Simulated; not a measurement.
# Preparing Al2O3 (R-3c) as a host crystal, part 2 of 4

Aim: the runs on the perfect crystal Al2O3 (R-3c) that a defect calculation needs first.

Plane-wave PAW DFT, PBE; relaxation of the host's cell and atoms (the session's first sound run).

So far. Step 2 (Host cell relaxation): Little changed from the start: no atom moved by 0.005 Å and no cell edge by 0.1 %.

## (3) Defect free supercell relaxed in its symmetry

This cell, the one that will hold the defects, is built from the relaxed host. Its coarser k-points can move the atoms a little, so it is relaxed from the symmetric sites, as the reference for the test of stability.

This step: plane-wave PAW DFT, PBE; relaxation of the defect-free supercell in its symmetry.

System of this step: Al2O3 (R-3c). The cell holds 80 atoms: 32 Al and 48 O. Its edges and angles: a = 10.363 Å, b = 10.363 Å, c = 10.363 Å, α = 55.3°, β = 55.3°, γ = 55.3°.

The input, pristine.symmetric/input.yaml:

```yaml
crystal:
  lattice:
    - [4.8085600693, 2.7762234504, 8.7499145145]
    - [-4.8085600693, 2.7762234504, 8.7499145145]
    - [0.0, -5.5524469008, 8.7499145145]
  atoms:
    - { symbol: Al, position: [0.323937718, 0.323937718, 0.323937718] }
    - { symbol: Al, position: [0.426062282, 0.426062282, 0.426062282] }
    - { symbol: Al, position: [0.073937718, 0.073937718, 0.073937718] }
    - { symbol: Al, position: [0.176062282, 0.176062282, 0.176062282] }
    - { symbol: O, position: [0.2219178014, 0.0280821986, 0.375] }
    - { symbol: O, position: [0.4719178014, 0.125, 0.2780821986] }
    - { symbol: O, position: [0.0280821986, 0.375, 0.2219178014] }
    - { symbol: O, position: [0.375, 0.2219178014, 0.0280821986] }
    - { symbol: O, position: [0.125, 0.2780821986, 0.4719178014] }
    - { symbol: O, position: [0.2780821986, 0.4719178014, 0.125] }
    - { symbol: Al, position: [0.323937718, 0.323937718, 0.823937718] }
    - { symbol: Al, position: [0.426062282, 0.426062282, 0.926062282] }
    - { symbol: Al, position: [0.073937718, 0.073937718, 0.573937718] }
    - { symbol: Al, position: [0.176062282, 0.176062282, 0.676062282] }
    - { symbol: O, position: [0.2219178014, 0.0280821986, 0.875] }
    - { symbol: O, position: [0.4719178014, 0.125, 0.7780821985] }
    - { symbol: O, position: [0.0280821986, 0.375, 0.7219178015] }
    - { symbol: O, position: [0.375, 0.2219178014, 0.5280821986] }
    - { symbol: O, position: [0.125, 0.2780821986, 0.9719178014] }
    - { symbol: O, position: [0.2780821986, 0.4719178014, 0.625] }
    - { symbol: Al, position: [0.323937718, 0.823937718, 0.323937718] }
    - { symbol: Al, position: [0.426062282, 0.926062282, 0.426062282] }
    - { symbol: Al, position: [0.073937718, 0.573937718, 0.073937718] }
    - { symbol: Al, position: [0.176062282, 0.676062282, 0.176062282] }
    - { symbol: O, position: [0.2219178014, 0.5280821986, 0.375] }
    - { symbol: O, position: [0.4719178014, 0.625, 0.2780821986] }
    - { symbol: O, position: [0.0280821986, 0.875, 0.2219178014] }
    - { symbol: O, position: [0.375, 0.7219178015, 0.0280821986] }
    - { symbol: O, position: [0.125, 0.7780821985, 0.4719178014] }
    - { symbol: O, position: [0.2780821986, 0.9719178014, 0.125] }
    - { symbol: Al, position: [0.323937718, 0.823937718, 0.823937718] }
    - { symbol: Al, position: [0.426062282, 0.926062282, 0.926062282] }
    - { symbol: Al, position: [0.073937718, 0.573937718, 0.573937718] }
    - { symbol: Al, position: [0.176062282, 0.676062282, 0.676062282] }
    - { symbol: O, position: [0.2219178014, 0.5280821986, 0.875] }
    - { symbol: O, position: [0.4719178014, 0.625, 0.7780821985] }
    - { symbol: O, position: [0.0280821986, 0.875, 0.7219178015] }
    - { symbol: O, position: [0.375, 0.7219178015, 0.5280821986] }
    - { symbol: O, position: [0.125, 0.7780821985, 0.9719178014] }
    - { symbol: O, position: [0.2780821986, 0.9719178014, 0.625] }
    - { symbol: Al, position: [0.823937718, 0.323937718, 0.323937718] }
    - { symbol: Al, position: [0.926062282, 0.426062282, 0.426062282] }
    - { symbol: Al, position: [0.573937718, 0.073937718, 0.073937718] }
    - { symbol: Al, position: [0.676062282, 0.176062282, 0.176062282] }
    - { symbol: O, position: [0.7219178015, 0.0280821986, 0.375] }
    - { symbol: O, position: [0.9719178014, 0.125, 0.2780821986] }
    - { symbol: O, position: [0.5280821986, 0.375, 0.2219178014] }
    - { symbol: O, position: [0.875, 0.2219178014, 0.0280821986] }
    - { symbol: O, position: [0.625, 0.2780821986, 0.4719178014] }
    - { symbol: O, position: [0.7780821985, 0.4719178014, 0.125] }
    - { symbol: Al, position: [0.823937718, 0.323937718, 0.823937718] }
    - { symbol: Al, position: [0.926062282, 0.426062282, 0.926062282] }
    - { symbol: Al, position: [0.573937718, 0.073937718, 0.573937718] }
    - { symbol: Al, position: [0.676062282, 0.176062282, 0.676062282] }
    - { symbol: O, position: [0.7219178015, 0.0280821986, 0.875] }
    - { symbol: O, position: [0.9719178014, 0.125, 0.7780821985] }
    - { symbol: O, position: [0.5280821986, 0.375, 0.7219178015] }
    - { symbol: O, position: [0.875, 0.2219178014, 0.5280821986] }
    - { symbol: O, position: [0.625, 0.2780821986, 0.9719178014] }
    - { symbol: O, position: [0.7780821985, 0.4719178014, 0.625] }
    - { symbol: Al, position: [0.823937718, 0.823937718, 0.323937718] }
    - { symbol: Al, position: [0.926062282, 0.926062282, 0.426062282] }
    - { symbol: Al, position: [0.573937718, 0.573937718, 0.073937718] }
    - { symbol: Al, position: [0.676062282, 0.676062282, 0.176062282] }
    - { symbol: O, position: [0.7219178015, 0.5280821986, 0.375] }
    - { symbol: O, position: [0.9719178014, 0.625, 0.2780821986] }
    - { symbol: O, position: [0.5280821986, 0.875, 0.2219178014] }
    - { symbol: O, position: [0.875, 0.7219178015, 0.0280821986] }
    - { symbol: O, position: [0.625, 0.7780821985, 0.4719178014] }
    - { symbol: O, position: [0.7780821985, 0.9719178014, 0.125] }
    - { symbol: Al, position: [0.823937718, 0.823937718, 0.823937718] }
    - { symbol: Al, position: [0.926062282, 0.926062282, 0.926062282] }
    - { symbol: Al, position: [0.573937718, 0.573937718, 0.573937718] }
    - { symbol: Al, position: [0.676062282, 0.676062282, 0.676062282] }
    - { symbol: O, position: [0.7219178015, 0.5280821986, 0.875] }
    - { symbol: O, position: [0.9719178014, 0.625, 0.7780821985] }
    - { symbol: O, position: [0.5280821986, 0.875, 0.7219178015] }
    - { symbol: O, position: [0.875, 0.7219178015, 0.5280821986] }
    - { symbol: O, position: [0.625, 0.7780821985, 0.9719178014] }
    - { symbol: O, position: [0.7780821985, 0.9719178014, 0.625] }
basis:
  ecutwfc: 420
  xc_grid: 2
hamiltonian:
  xc: pbe
kpoints:
  mp_grid: { grid: [1, 1, 1] }
scf:
  occupations: { method: fermi_dirac, width: 0.01 }
  max_iter: 100
  lower_state_search: "off"
output:
  forces: true
relax:
  f_tol: 0.015
  max_steps: 60
  escape_saddle: false
checkpoint:
  write: "../pristine.symmetric.run"
  compress: false
  write_wavefunctions: false
  write_every: 100000
```

Command:

```
$ dft run input.yaml --threads 8 --pin off --max-ram 17899MiB --backend cpu --events-out ev --progress --plain --runs-dir out
```

Numbers of over 12 decimals in the logs are rounded to 6 here.

Log:

```text
[...]
Crystal: 80 atoms, lattice volume = 700.849 Å³
Basis set: ecut = 420 eV, 13757 PW (Γ), exchange–correlation on 144×144×144 points (8 copies of the dense FFT grid, shifted against one another)
Bands: 272, of which v1, the nominal top of the filled ones, is band 192 counted from 1 (191 counted from 0)
Symmetry: 96 space group operations
[...]
k-points: 1
[...]
SCF iter   1: F=—  HF=-44556.415830 eV  |F-HF|=—  |Δ(HF+E_count)|=         —  Δρ=1.63e-3  dr2=8.19e-3  ethr=1.77e-3  ⟨swp⟩=6.0  Hψ=1190  notcnv=0  defer=38
[...]
SCF iter   6: F=-44556.432253 eV  HF=-44556.432252 eV  |F-HF|=1.92e-8  |Δ(HF+E_count)|=   8.85e-7  Δρ=2.27e-6  dr2=2.24e-8  ethr=1.71e-10  ⟨swp⟩=1.0  Hψ=661  notcnv=0
SCF 1 converged in 6 iterations: F = -44556.432253 eV  dr2 = 2.24e-8
[...]
relax step   1: F+E_penalty+E_count = -44556.43225251 eV  Δ(F+E_penalty+E_count) = +0.000e0 eV  max|allowed force component| = 3.418e-2 eV/Å  Δτ_max = 0.0000 Å  (6 SCF iters, dr2 threshold 5.63e-6 eV, accepted)
[...]
relax step   2: F+E_penalty+E_count = -44556.43311981 eV  Δ(F+E_penalty+E_count) = -8.673e-4 eV  max|allowed force component| = 1.924e-2 eV/Å  Δτ_max = 0.0009 Å  (5 SCF iters, accepted)
SCF iter   1: F=—  HF=-44556.432639 eV  |F-HF|=—  |Δ(HF+E_count)|=         —  Δρ=9.69e-5  dr2=8.28e-5  ethr=1.26e-7  ⟨swp⟩=3.0  Hψ=548  notcnv=0  defer=76
[...]
SCF iter   3: F=-44556.433494 eV  HF=-44556.433494 eV  |F-HF|=1.02e-8  |Δ(HF+E_count)|=   8.25e-6  Δρ=5.34e-6  dr2=9.26e-8  ethr=2.60e-11  ⟨swp⟩=3.0  Hψ=1000  notcnv=0
SCF 3 converged in 3 iterations: F = -44556.433494 eV  dr2 = 9.26e-8
relax step   3: F+E_penalty+E_count = -44556.43349373 eV  Δ(F+E_penalty+E_count) = -3.739e-4 eV  max|allowed force component| = 1.257e-2 eV/Å  Δτ_max = 0.0005 Å  (3 SCF iters, accepted)
SCF converged after 3 iterations
Free energy (F): -44556.433494 eV
[...]
Internal energy: -44556.433494 eV  (E = F + TS)
E sigma→0 (E₀):  -44556.433494 eV
Fermi energy:    10.293487 eV
[...]
--- Forces (eV/Å), atoms counted from 1 ---
  atom   1  Al    -0.00000000    -0.00000000    -0.01257179
  atom   2  Al    -0.00000000     0.00000000     0.01257179
  atom   3  Al     0.00000000    -0.00000000    -0.01257179
  atom   4  Al    -0.00000000     0.00000000     0.01257179
  atom   5  O     -0.00373428    -0.00000000     0.00000000
  atom   6  O     -0.00186714    -0.00323398     0.00000000
  atom   7  O      0.00186714     0.00323398    -0.00000000
  atom   8  O      0.00186714    -0.00323398     0.00000000
  atom   9  O     -0.00186714     0.00323398    -0.00000000
  atom  10  O      0.00373428     0.00000000    -0.00000000
  atom  11  Al     0.00000000    -0.00000000    -0.01257179
  atom  12  Al    -0.00000000     0.00000000     0.01257179
  atom  13  Al     0.00000000    -0.00000000    -0.01257179
  atom  14  Al    -0.00000000     0.00000000     0.01257179
  atom  15  O     -0.00373428    -0.00000000     0.00000000
  atom  16  O     -0.00186714    -0.00323398     0.00000000
  atom  17  O      0.00186714     0.00323398    -0.00000000
  atom  18  O      0.00186714    -0.00323398     0.00000000
  atom  19  O     -0.00186714     0.00323398    -0.00000000
  atom  20  O      0.00373428     0.00000000    -0.00000000
  atom  21  Al     0.00000000    -0.00000000    -0.01257179
  atom  22  Al    -0.00000000     0.00000000     0.01257179
  atom  23  Al    -0.00000000    -0.00000000    -0.01257179
  atom  24  Al     0.00000000     0.00000000     0.01257179
  atom  25  O     -0.00373428     0.00000000     0.00000000
  atom  26  O     -0.00186714    -0.00323398     0.00000000
  atom  27  O      0.00186714     0.00323398    -0.00000000
  atom  28  O      0.00186714    -0.00323398     0.00000000
  atom  29  O     -0.00186714     0.00323398    -0.00000000
  atom  30  O      0.00373428    -0.00000000    -0.00000000
  atom  31  Al     0.00000000    -0.00000000    -0.01257179
  atom  32  Al    -0.00000000     0.00000000     0.01257179
  atom  33  Al     0.00000000    -0.00000000    -0.01257179
  atom  34  Al     0.00000000     0.00000000     0.01257179
  atom  35  O     -0.00373428    -0.00000000    -0.00000000
  atom  36  O     -0.00186714    -0.00323398     0.00000000
  atom  37  O      0.00186714     0.00323398    -0.00000000
  atom  38  O      0.00186714    -0.00323398     0.00000000
  atom  39  O     -0.00186714     0.00323398    -0.00000000
  atom  40  O      0.00373428     0.00000000    -0.00000000
[...]
atom  69  O     -0.00186714     0.00323398    -0.00000000
  atom  70  O      0.00373428     0.00000000    -0.00000000
  atom  71  Al    -0.00000000    -0.00000000    -0.01257179
  atom  72  Al    -0.00000000     0.00000000     0.01257179
  atom  73  Al    -0.00000000    -0.00000000    -0.01257179
  atom  74  Al    -0.00000000     0.00000000     0.01257179
  atom  75  O     -0.00373428     0.00000000     0.00000000
  atom  76  O     -0.00186714    -0.00323398     0.00000000
  atom  77  O      0.00186714     0.00323398    -0.00000000
  atom  78  O      0.00186714    -0.00323398     0.00000000
  atom  79  O     -0.00186714     0.00323398    -0.00000000
  atom  80  O      0.00373428     0.00000000    -0.00000000
  max |Σ_I F_I| component: 1.06e-16 eV/Å
--- Relaxed structure (3 steps of the walk, 3 accepted, 0 SCFs on fresh bases) ---
  F+E_penalty+E_count = -44556.43349373 eV   max|allowed force component| = 1.257e-2 eV/Å
  atoms:
    - { symbol: Al, position: [0.323941, 0.323941, 0.323941] }
    - { symbol: Al, position: [0.426059, 0.426059, 0.426059] }
    - { symbol: Al, position: [0.073941, 0.073941, 0.073941] }
    - { symbol: Al, position: [0.176059, 0.176059, 0.176059] }
    - { symbol: O, position: [0.221772, 0.028228, 0.375000] }
    - { symbol: O, position: [0.471772, 0.125000, 0.278228] }
    - { symbol: O, position: [0.028228, 0.375, 0.221772] }
    - { symbol: O, position: [0.375, 0.221772, 0.028228] }
    - { symbol: O, position: [0.125, 0.278228, 0.471772] }
    - { symbol: O, position: [0.278228, 0.471772, 0.125000] }
    - { symbol: Al, position: [0.323941, 0.323941, 0.823941] }
    - { symbol: Al, position: [0.426059, 0.426059, 0.926059] }
    - { symbol: Al, position: [0.073941, 0.073941, 0.573941] }
    - { symbol: Al, position: [0.176059, 0.176059, 0.676059] }
    - { symbol: O, position: [0.221772, 0.028228, 0.875000] }
    - { symbol: O, position: [0.471772, 0.125, 0.778228] }
    - { symbol: O, position: [0.028228, 0.375, 0.721772] }
    - { symbol: O, position: [0.375, 0.221772, 0.528228] }
    - { symbol: O, position: [0.125, 0.278228, 0.971772] }
    - { symbol: O, position: [0.278228, 0.471772, 0.625000] }
    - { symbol: Al, position: [0.323941, 0.823941, 0.323941] }
    - { symbol: Al, position: [0.426059, 0.926059, 0.426059] }
    - { symbol: Al, position: [0.073941, 0.573941, 0.073941] }
    - { symbol: Al, position: [0.176059, 0.676059, 0.176059] }
    - { symbol: O, position: [0.221772, 0.528228, 0.375] }
    - { symbol: O, position: [0.471772, 0.625, 0.278228] }
    - { symbol: O, position: [0.028228, 0.875, 0.221772] }
    - { symbol: O, position: [0.375000, 0.721772, 0.028228] }
    - { symbol: O, position: [0.125000, 0.778228, 0.471772] }
    - { symbol: O, position: [0.278228, 0.971772, 0.125] }
    - { symbol: Al, position: [0.323941, 0.823941, 0.823941] }
    - { symbol: Al, position: [0.426059, 0.926059, 0.926059] }
    - { symbol: Al, position: [0.073941, 0.573941, 0.573941] }
    - { symbol: Al, position: [0.176059, 0.676059, 0.676059] }
    - { symbol: O, position: [0.221772, 0.528228, 0.875] }
    - { symbol: O, position: [0.471772, 0.625000, 0.778228] }
    - { symbol: O, position: [0.028228, 0.875, 0.721772] }
    - { symbol: O, position: [0.375, 0.721772, 0.528228] }
    - { symbol: O, position: [0.125000, 0.778228, 0.971772] }
    - { symbol: O, position: [0.278228, 0.971772, 0.625] }
    - { symbol: Al, position: [0.823941, 0.323941, 0.323941] }
    - { symbol: Al, position: [0.926059, 0.426059, 0.426059] }
    - { symbol: Al, position: [0.573941, 0.073941, 0.073941] }
    - { symbol: Al, position: [0.676059, 0.176059, 0.176059] }
    - { symbol: O, position: [0.721772, 0.028228, 0.375000] }
    - { symbol: O, position: [0.971772, 0.125000, 0.278228] }
    - { symbol: O, position: [0.528228, 0.375000, 0.221772] }
    - { symbol: O, position: [0.875, 0.221772, 0.028228] }
    - { symbol: O, position: [0.625, 0.278228, 0.471772] }
    - { symbol: O, position: [0.778228, 0.471772, 0.125000] }
    - { symbol: Al, position: [0.823941, 0.323941, 0.823941] }
    - { symbol: Al, position: [0.926059, 0.426059, 0.926059] }
    - { symbol: Al, position: [0.573941, 0.073941, 0.573941] }
    - { symbol: Al, position: [0.676059, 0.176059, 0.676059] }
    - { symbol: O, position: [0.721772, 0.028228, 0.875000] }
    - { symbol: O, position: [0.971772, 0.125000, 0.778228] }
    - { symbol: O, position: [0.528228, 0.375, 0.721772] }
    - { symbol: O, position: [0.875, 0.221772, 0.528228] }
    - { symbol: O, position: [0.625, 0.278228, 0.971772] }
    - { symbol: O, position: [0.778228, 0.471772, 0.625] }
    - { symbol: Al, position: [0.823941, 0.823941, 0.323941] }
    - { symbol: Al, position: [0.926059, 0.926059, 0.426059] }
    - { symbol: Al, position: [0.573941, 0.573941, 0.073941] }
    - { symbol: Al, position: [0.676059, 0.676059, 0.176059] }
    - { symbol: O, position: [0.721772, 0.528228, 0.375] }
    - { symbol: O, position: [0.971772, 0.625000, 0.278228] }
    - { symbol: O, position: [0.528228, 0.875000, 0.221772] }
    - { symbol: O, position: [0.875000, 0.721772, 0.028228] }
    - { symbol: O, position: [0.625000, 0.778228, 0.471772] }
    - { symbol: O, position: [0.778228, 0.971772, 0.125000] }
    - { symbol: Al, position: [0.823941, 0.823941, 0.823941] }
    - { symbol: Al, position: [0.926059, 0.926059, 0.926059] }
    - { symbol: Al, position: [0.573941, 0.573941, 0.573941] }
    - { symbol: Al, position: [0.676059, 0.676059, 0.676059] }
    - { symbol: O, position: [0.721772, 0.528228, 0.875000] }
    - { symbol: O, position: [0.971772, 0.625, 0.778228] }
    - { symbol: O, position: [0.528228, 0.875000, 0.721772] }
    - { symbol: O, position: [0.875000, 0.721772, 0.528228] }
    - { symbol: O, position: [0.625, 0.778228, 0.971772] }
    - { symbol: O, position: [0.778228, 0.971772, 0.625000] }
```

It took 5.7 s on 8 threads of Arm Neoverse V2, shared host; peak memory 0.93 GiB; 35 s of CPU time.

No atom moved by 0.005 Å in the relaxation.

(Part 2 of 4 ends here.)

[Logs are printed without paths, hosts, clocks, repeated set-up lines and the standing remarks that a program may print on its own settings, such as how far it seeks lower states.]

[Hosts, paths, dates, database ids (printed as entryN), source tags and the programs' standing remarks are cut or masked in the printed files.]

[Runs of the host that timed out are not shown.]

[For some hosts the program warned that the k-mesh of the response run may be too coarse for force constants and the static dielectric constant; such warnings are not always shown.]
